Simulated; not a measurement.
**The self-interstitial Li_i (8-fold void) in Li9S3N (Pm-3m) at charge +1**

How does the lattice of Li9S3N (Pm-3m) respond to Li_i (8-fold void) at charge +1, and which states lie at the filling edge? The model is a cell of 104 host atoms with 1 Li put in.

Program: an electronic-structure code. Level of theory: plane-wave PAW DFT, PBEsol; relaxation and single points of a defect supercell at fixed charge in a uniform background. Results are calculated unless marked as measured.

## Step 1: Set-up

The cell holds 105 atoms: 73 Li, 24 S and 8 N. Cell: a = 10.909 Å, b = 10.909 Å, c = 10.909 Å, α = 90.0°, β = 90.0°, γ = 90.0°. It derives from Li9S3N (space group Pm-3m). Nearest the centre at fractional (0.000, 0.000, 0.250): Li105 at 0.00 Å, Li9 at 2.28 Å, Li53 at 2.28 Å, Li34 at 2.28 Å, Li81 at 2.28 Å, Li57 at 2.28 Å, Li30 at 2.28 Å, Li2 at 2.28 Å. The cell carries charge +1.

Known beforehand: the electronic dielectric constant, 4.54, and the static one, 11.18, from a response run on this crystal (DFPT, PBEsol) at that run's own cell.

The cell's shortest repeat is 10.9 Å.

## Step 2: Relaxation, PBEsol

Random displacements of about 0.05 Å break the site symmetry at the start, so that the relaxation can reach a distorted minimum if there is one. Forces are taken at one point at (¼, ¼, ¼). The cell holds 1 electron fewer than the neutral one, with a uniform background that keeps it neutral on the whole.

Contents of qp1.relax/input.yaml:

```yaml
crystal:
  lattice:
    - [5.45472802, 0.0, 0.0]
    - [0.0, 5.45472802, 0.0]
    - [0.0, 0.0, 5.45472802]
  atoms:
    - { symbol: Li, position: [0.78303726, 0.21696274, 0.78303726] }
    - { symbol: Li, position: [0.21696274, 0.21696274, 0.21696274] }
    - { symbol: Li, position: [0.78303726, 0.78303726, 0.78303726] }
    - { symbol: Li, position: [0.21696274, 0.78303726, 0.21696274] }
    - { symbol: Li, position: [0.78303726, 0.21696274, 0.21696274] }
    - { symbol: Li, position: [0.78303726, 0.78303726, 0.21696274] }
    - { symbol: Li, position: [0.5, 0.5, 0.5] }
    - { symbol: Li, position: [0.21696274, 0.78303726, 0.78303726] }
    - { symbol: Li, position: [0.21696274, 0.21696274, 0.78303726] }
    - { symbol: S, position: [0.5, 0.5, 0.0] }
    - { symbol: S, position: [0.0, 0.5, 0.5] }
    - { symbol: S, position: [0.5, 0.0, 0.5] }
    - { symbol: "N", position: [0.0, 0.0, 0.0] }
  supercell: [2, 2, 2]
  defects: [{ interstitial: { symbol: Li, position: [0.0, 0.0, 0.25] } }]
total_charge: 1
basis:
  ecutwfc: 420
  xc_grid: 2
hamiltonian:
  xc: pbesol
kpoints:
  mp_grid: { grid: [1, 1, 1], shift: [0.25, 0.25, 0.25] }
scf:
  occupations: { method: fixed }
  max_iter: 60
output:
  forces: true
  charged_corrections: { epsilon: 4.54, static_epsilon: 11.18 }
relax:
  f_tol: 0.02
  max_steps: 80
  random_displacement: { amplitude: 0.05, seed: 3867 }
checkpoint:
  write: "../qp1.relax.run"
  compress: false
  write_wavefunctions: true
  write_every: 100000
```

Launch:

```console
$ dft run input.yaml --threads 4 --pin off --max-ram 7536MiB --backend cpu --events-out ev --progress --plain --runs-dir out
```

Numbers of over 12 decimals in the logs are rounded to 6 here.

Log:

```text
[... repeated set-up lines and file paths are left out, and long positions are rounded to six places ...]
Engine: dft, aarch64-unknown-linux-gnu
Pseudopotentials: kind: paw
Pseudopotential: Li, paw, valence charge 3, recommended cutoff 420 eV (normal), Li.paw
Pseudopotential: S, paw, valence charge 6, recommended cutoff 420 eV (normal), S.paw
Pseudopotential: N, paw, valence charge 5, recommended cutoff 420 eV (normal), N.paw
Functional definition: PBEsol
  exchange = pbesol_x
  correlation = pbesol_c
Crystal: 105 atoms, lattice volume = 1298.402 Å³
Basis set: ecut = 420 eV, 25413 PW (Γ), exchange–correlation on 150×150×150 points (8 copies of the dense FFT grid, shifted against one another)
Bands: 306, of which v1, the nominal top of the filled ones, is band 201 counted from 1 (200 counted from 0)
Symmetry: 1 space group operations
k-points: 1
Non-local potential: Li, projectors of the file, l = 0: 3, l = 1: 2, l = 2: 1
Non-local potential: S, projectors of the file, l = 0: 2, l = 1: 2, l = 2: 2
Non-local potential: N, projectors of the file, l = 0: 2, l = 1: 2, l = 2: 1
PAW form: soft (Blöchl's): semilocal exchange-correlation on the pseudo side does not see the compensation charge
PAW frozen core: S, regenerated for the run's functional, and the local potential with it (the file was generated under x = pbe(κ = 0.804, μ = 0.219515), c = pbe(β = 0.066725))
PAW frozen core: N, regenerated for the run's functional, and the local potential with it (the file was generated under x = pbe(κ = 0.804, μ = 0.219515), c = pbe(β = 0.066725))
PAW one-centre angular grid: Li, 110 points (default); XC on 64 Gauss nodes
PAW one-centre angular grid: S, 110 points (default); XC on 64 Gauss nodes
PAW one-centre angular grid: N, 110 points (default); XC on 64 Gauss nodes
Initial density: superposition of atomic densities (neutral atoms scaled as one to the charged cell's electrons: chi_scale 0, normalization atom), corrected by the library's trained network
Initial wavefunctions: pseudopotential atomic-orbital guess
Functional: x = pbesol(κ = 0.804, μ = 0.123457), c = pbesol(β = 0.046)
SCF iter   1: F=—  HF=-39198.730862 eV  |F-HF|=—  |Δ(HF+E_count)|=         —  Δρ=3.97e-3  dr2=3.39e-1  ethr=1.77e-3  ⟨swp⟩=5.0  Hψ=920  notcnv=0  defer=102
preconditioner: auto → Resta (q_TF=auto, 2.244 Å⁻¹)  ε∞=3.3  [insulator: Δε(μ)=2.758 eV  Ē_g=10.805 eV  n_scr=250 (ndim 8)  ℏωp=16.5 eV  f_vac=0.000  ε∞_Penn≈3.3]
SCF iter   2: F=—  HF=-39198.590993 eV  |F-HF|=—  |Δ(HF+E_count)|=   1.40e-1  Δρ=1.63e-3  dr2=4.96e-2  ethr=8.43e-5  ⟨swp⟩=2.0  Hψ=443  notcnv=0  defer=103
SCF iter   3: F=—  HF=-39198.576097 eV  |F-HF|=—  |Δ(HF+E_count)|=   1.49e-2  Δρ=9.36e-4  dr2=1.67e-2  ethr=1.23e-5  ⟨swp⟩=2.0  Hψ=316  notcnv=0  defer=103
SCF iter   4: F=—  HF=-39198.572228 eV  |F-HF|=—  |Δ(HF+E_count)|=   3.87e-3  Δρ=2.90e-4  dr2=1.43e-3  ethr=4.16e-6  ⟨swp⟩=2.0  Hψ=315  notcnv=0  defer=103
SCF iter   5: F=—  HF=-39198.570892 eV  |F-HF|=—  |Δ(HF+E_count)|=   1.34e-3  Δρ=8.99e-5  dr2=1.48e-4  ethr=3.56e-7  ⟨swp⟩=2.0  Hψ=407  notcnv=0  defer=103
SCF iter   6: F=—  HF=-39198.570875 eV  |F-HF|=—  |Δ(HF+E_count)|=   1.68e-5  Δρ=6.00e-5  dr2=5.76e-5  ethr=3.69e-8  ⟨swp⟩=2.0  Hψ=317  notcnv=0  defer=103
SCF iter   7: F=-39198.570865 eV  HF=-39198.570865 eV  |F-HF|=1.26e-7  |Δ(HF+E_count)|=   1.04e-5  Δρ=1.00e-5  dr2=1.45e-6  ethr=2.49e-9  ⟨swp⟩=2.0  Hψ=741  notcnv=0
SCF 1 converged in 7 iterations: F = -39198.570865 eV  dr2 = 1.45e-6
  greatest PAW one-centre occupation: 1.000 electrons in one spin orbital (limit 2), on the Li atom at site 33 (counted from 0), in its partial waves of l = 0
relax step   1: F+E_penalty+E_count = -39198.57086498 eV  Δ(F+E_penalty+E_count) = +0.000e0 eV  max|allowed force component| = 1.195e0 eV/Å  Δτ_max = 0.0000 Å  (7 SCF iters, dr2 threshold 1.00e-5 eV, accepted)
[... the SCF cycles and remarks between the steps are left out from here to the last step ...]
relax step   2: F+E_penalty+E_count = -39199.83614953 eV  Δ(F+E_penalty+E_count) = -1.265e0 eV  max|allowed force component| = 2.949e-1 eV/Å  Δτ_max = 0.1504 Å  (6 SCF iters, dr2 threshold 8.92e-5 eV, accepted)
relax step   3: F+E_penalty+E_count = -39200.00124209 eV  Δ(F+E_penalty+E_count) = -1.651e-1 eV  max|allowed force component| = 3.949e-2 eV/Å  Δτ_max = 0.0732 Å  (7 SCF iters, dr2 threshold 5.44e-6 eV, accepted)
SCF iter   1: F=—  HF=-39200.004667 eV  |F-HF|=—  |Δ(HF+E_count)|=         —  Δρ=4.79e-4  dr2=3.56e-3  ethr=1.57e-5  ⟨swp⟩=5.0  Hψ=487  notcnv=0  defer=103
SCF iter   2: F=—  HF=-39200.004237 eV  |F-HF|=—  |Δ(HF+E_count)|=   4.30e-4  Δρ=2.48e-4  dr2=7.48e-4  ethr=8.85e-7  ⟨swp⟩=2.0  Hψ=408  notcnv=0  defer=102
SCF iter   3: F=—  HF=-39200.004229 eV  |F-HF|=—  |Δ(HF+E_count)|=   7.74e-6  Δρ=1.39e-4  dr2=3.05e-4  ethr=1.86e-7  ⟨swp⟩=2.0  Hψ=311  notcnv=0  defer=99
SCF iter   4: F=—  HF=-39200.004184 eV  |F-HF|=—  |Δ(HF+E_count)|=   4.48e-5  Δρ=2.83e-5  dr2=1.26e-5  ethr=7.59e-8  ⟨swp⟩=2.0  Hψ=311  notcnv=0  defer=99
SCF iter   5: F=—  HF=-39200.003673 eV  |F-HF|=—  |Δ(HF+E_count)|=   5.12e-4  Δρ=7.23e-6  dr2=5.81e-7  ethr=3.13e-9  ⟨swp⟩=2.0  Hψ=408  notcnv=0  defer=99
SCF iter   6: F=-39200.003673 eV  HF=-39200.003673 eV  |F-HF|=6.71e-8  |Δ(HF+E_count)|=   3.25e-7  Δρ=2.48e-6  dr2=9.73e-8  ethr=2.49e-11  ⟨swp⟩=3.0  Hψ=712  notcnv=0
SCF 4 converged in 6 iterations: F = -39200.003673 eV  dr2 = 9.73e-8
relax step   4: F+E_penalty+E_count = -39200.00367285 eV  Δ(F+E_penalty+E_count) = -2.431e-3 eV  max|allowed force component| = 5.978e-3 eV/Å  Δτ_max = 0.0185 Å  (6 SCF iters, accepted)
NSCF: frozen V_eff on 1 k-points
the band table was solved once a step of the walk had ended and its energy, with any forces and stress, was formed, with the checks that follow a solve (1490 applications of the Hamiltonian). They found nothing against the state; [...]
SCF converged after 6 iterations
Free energy (F): -39200.003673 eV
Harris-Foulkes:  -39200.003673 eV  (|F-HF|=6.71e-8)
Internal energy: -39200.003673 eV  (E = F + TS)
E sigma→0 (E₀):  -39200.003673 eV
Fermi energy:    3.678881 eV
--- Per-component energies (eV) ---
  E_band       = -6006.544110
  E_kinetic    = 5268.336505
  E_local      = -12774.445805  (includes V_loc(G=0)·N_el)
  E_nonlocal   = -1369.028931
  E_hartree    = 3882.898590
  E_xc         = -3604.949780
  E_vxc        = -3773.495616  (∫ρ·V_xc dr)
  E_paw        = -16430.051888  (= ΣΔE_a)
  E_vpaw       = -1123.699095  (= ΣTr[D̂ρ^β])
  E_aug_tail   = 0.002000  (compensation charges beyond the density's cutoff)
  E_ewald      = -14174.475938
  E_core_change = 1.711574  (= ΣΔE_core)
  E_smearing   = -0.000000  (= −TS)
  E_closure    = -0.000000  (closes the sum)
  E_deformation_potential = 14.169764  (in the stress; not in F)
  Σ components = -39200.003673   (vs F -39200.003673, Δ=0.00e0)
--- Forces (eV/Å), atoms counted from 1 ---
  atom   1  Li     0.00014228     0.00005024    -0.00328300
  atom   2  Li     0.00080048     0.00117147    -0.00288237
  [... 6 atoms left out ...]
  atom   9  Li     0.00018046     0.00123059     0.00559609
  [... 20 atoms left out ...]
  atom  30  Li     0.00073693    -0.00128737     0.00335293
  [... 3 atoms left out ...]
  atom  34  Li     0.00061258    -0.00019310    -0.00517482
  [... 2 atoms left out ...]
  atom  37  S     -0.00077154     0.00155069     0.00007279
  [... 15 atoms left out ...]
  atom  53  Li    -0.00052826     0.00041790    -0.00535465
  [... 3 atoms left out ...]
  atom  57  Li    -0.00146589     0.00028924     0.00262077
  [... 23 atoms left out ...]
  atom  81  Li     0.00014732    -0.00119138     0.00544619
  [... 2 atoms left out ...]
  atom  84  Li     0.00135084    -0.00009408    -0.00396774
  [... 20 atoms left out ...]
  atom 105  Li    -0.00049588     0.00037810    -0.00034948
  max |Σ_I F_I| component: 6.03e-6 eV/Å
--- Charged-cell corrections in eV (Makov–Payne, q = +1.000 e, ε = 11.180) ---
  F (periodic)     = -39200.003673  (uncorrected; the corrections below are reported, never added to it)
  E_corr1          = +0.167487  (monopole, q²α_M/2εL)
  F Makov-Payne    = -39199.836186  (F + E_corr1; no measured alignment; for a localised charge, not one spread in a band: unchecked)
  no potential alignment in this run, which stands beside a crystal: run the host's input off dft write-host-input, and read the two finished runs by dft place-levels (neither reads a slab, a wire or a sheet, whose cell leaves a vacuum)
--- Band table (eV) ---
  k-point 0: bands = ["-41.4830", "-41.4829", "-41.4820", "-41.4818", [... 298 left out ...] "11.8295", "11.8699", "11.8862", "11.9010"]
--- Relaxed structure (4 steps of the walk, 4 accepted, 0 SCFs on fresh bases) ---
  F+E_penalty+E_count = -39200.00367285 eV   max|allowed force component| = 5.978e-3 eV/Å
  atoms:
    - { symbol: Li, position: [0.391425, 0.108986, 0.391866] }
    - { symbol: Li, position: [0.113948, 0.113832, 0.096634] }
    [... 6 atoms left out ...]
    - { symbol: Li, position: [0.114031, 0.113876, 0.402772] }
    [... 20 atoms left out ...]
    - { symbol: Li, position: [0.113534, 0.885187, 0.096519] }
    [... 3 atoms left out ...]
    - { symbol: Li, position: [0.114123, 0.885717, 0.403015] }
    [... 2 atoms left out ...]
    - { symbol: S, position: [-0.000310, 0.758356, 0.249763] }
    [... 15 atoms left out ...]
    - { symbol: Li, position: [0.885862, 0.114214, 0.403015] }
    [... 3 atoms left out ...]
    - { symbol: Li, position: [0.885315, 0.113625, 0.096556] }
    [... 23 atoms left out ...]
    - { symbol: Li, position: [0.885407, 0.885529, 0.402762] }
    [... 2 atoms left out ...]
    - { symbol: Li, position: [0.885361, 0.885493, 0.096724] }
    [... 20 atoms left out ...]
    - { symbol: Li, position: [-0.000258, -0.000331, 0.249817] }
```

The job ended after 88 s (4 threads of Arm Neoverse V1, shared host; peak memory 2.3 GiB; 5.5 min of CPU time).

The steps of the relaxation:

```
step  energy less that of the first step (eV)  largest force component (eV/Å)
   1                                   0.0000                          1.1946
   2                                  -1.2653                          0.2949
   3                                  -1.4304                          0.0395
   4                                  -1.4328                          0.0060
```

The atoms that moved most (Å, from the sites as typed, ahead of the random displacement, the mean shift of all atoms taken out):

```csv
atom,dx,dy,dz,length
Li53,-0.059,0.066,0.128,0.156
Li34,0.065,-0.060,0.128,0.155
Li30,0.058,-0.066,-0.128,0.155
Li57,-0.065,0.060,-0.127,0.155
Li84,-0.064,-0.062,-0.126,0.154
Li2,0.063,0.062,-0.127,0.154
Li9,0.064,0.062,0.125,0.154
Li81,-0.064,-0.062,0.125,0.154
```

The largest force component ends at 0.0060 eV/Å, within the tolerance of 0.02 eV/Å. The energy fell by 1.43 eV, counted from the randomly displaced start.

Neighbours of Li105 at the end:

```csv
atom,distance (Å)
Li81,2.427
Li9,2.427
Li34,2.428
Li2,2.428
Li30,2.429
Li84,2.429
Li53,2.429
Li57,2.429
```

(Part 1 of 2 ends here.)

[Logs are printed without paths, hosts, clocks, repeated set-up lines and the standing remarks that a program may print on its own settings, such as how far it seeks lower states.]

[Hosts, paths, dates, database ids (printed as entryN), source tags and the programs' standing remarks are cut or masked in the printed files.]

[A defect's name tells the site on which it was built; relaxed atoms can leave that site.]

[For some hosts the program warned that the k-mesh of the response run may be too coarse for force constants and the static dielectric constant; such warnings are not shown here.]
